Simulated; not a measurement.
Consider EuNiGe3, space group I4mm.

It takes space group I4mm (No. 107, tetragonal). The conventional cell has a = 4.332 Å, b = 4.332 Å, c = 9.813 Å, α = 90.00°, β = 90.00°, γ = 90.00°. Eu has 12 Ge at 3.17 to 3.30 Å and 5 Ni at 3.38 to 3.42 Å nearest. Nearest to Ni lie 5 Ge at 2.33 to 2.37 Å and 5 Eu at 3.38 to 3.42 Å. Nearest to Ge lie 2 Ni at 2.37 Å and 6 Ge at 2.70 to 3.06 Å and 4 Eu at 3.24 to 3.30 Å. Ge has 1 Ni at 2.33 Å and 4 Ge at 2.70 Å and 4 Eu at 3.17 Å nearest. Farther neighbours are not listed.

```yaml
crystal:
  lattice:
    - [-2.16576, 2.16576, 4.90648]
    - [2.16576, -2.16576, 4.90648]
    - [2.16576, 2.16576, -4.90648]
  atoms:
    - { symbol: Eu, position: [0.00163, 0.00163, 0.00000] }
    - { symbol: Ni, position: [0.34594, 0.34594, 0.00000] }
    - { symbol: Ge, position: [0.24737, 0.74737, 0.50000] }
    - { symbol: Ge, position: [0.74737, 0.24737, 0.50000] }
    - { symbol: Ge, position: [0.58318, 0.58318, 0.00000] }
```

Computed with an electronic-structure code: PBEsol with U = 6 eV on Eu f; plane-wave spin-polarised DFT, collinear, default PAW files, self-consistent single point. Run with cutoff 420 eV, 12×12×12 k-mesh, Fermi-Dirac occupations, smearing width 0.15 eV, initial order ferro ++, supercell matrix ([1, 0, 0], [0, 1, 0], [0, 0, 1]), starting moments 7 1 0 0 0 μB. The run is spin-polarised. Functional: PBEsol with U = 6 eV on Eu f. The cell is a computed entry of a database, at its computed volume; whether it is the phase that this substance takes at low temperature was not checked, so the results belong to this structure alone. The 4f shell is half filled, so it carries no orbital moment to first order.

Question: Predict the site moment.

By Hund's rule a half-filled 4f shell holds seven parallel spins, so Eu carries about 7 μB. The site moments add up to 6.81 μB, near the cell's 6.96 μB; the rest lies between the atoms. Symmetry leaves 4 kinds of site among the 5 atoms, and equivalent atoms carry values of equal size. Of the site moment by atom, the largest in size is 6.88 μB, on Eu1.

Site moment by atom:

```
atom  site moment (μB)
 Eu1              6.88
 Ni2             -0.03
 Ge3             -0.01
 Ge4             -0.01
 Ge5             -0.01
```

Cost of the run (SCF, PBEsol+U, spin-polarised, EuNiGe3, 5 atoms, k-mesh 12×12×12, cutoff 420 eV): 2.4 min of wall time on 4 threads of Arm Neoverse V2, shared host.

[Logs and program files are shortened in this print: banners, set-up blocks, solver, clock and traceback lines can be left out without a mark of their own.]

[Logs are printed without paths, hosts, clocks, repeated set-up lines and the standing remarks that a program may print on its own settings, such as how far it seeks lower states.]

[Hosts, paths, dates, database ids (printed as entryN), source tags and the programs' standing remarks are cut or masked in the printed files.]

[Where a cell is said to come from a database of computed structures, the database is the Materials Project.]
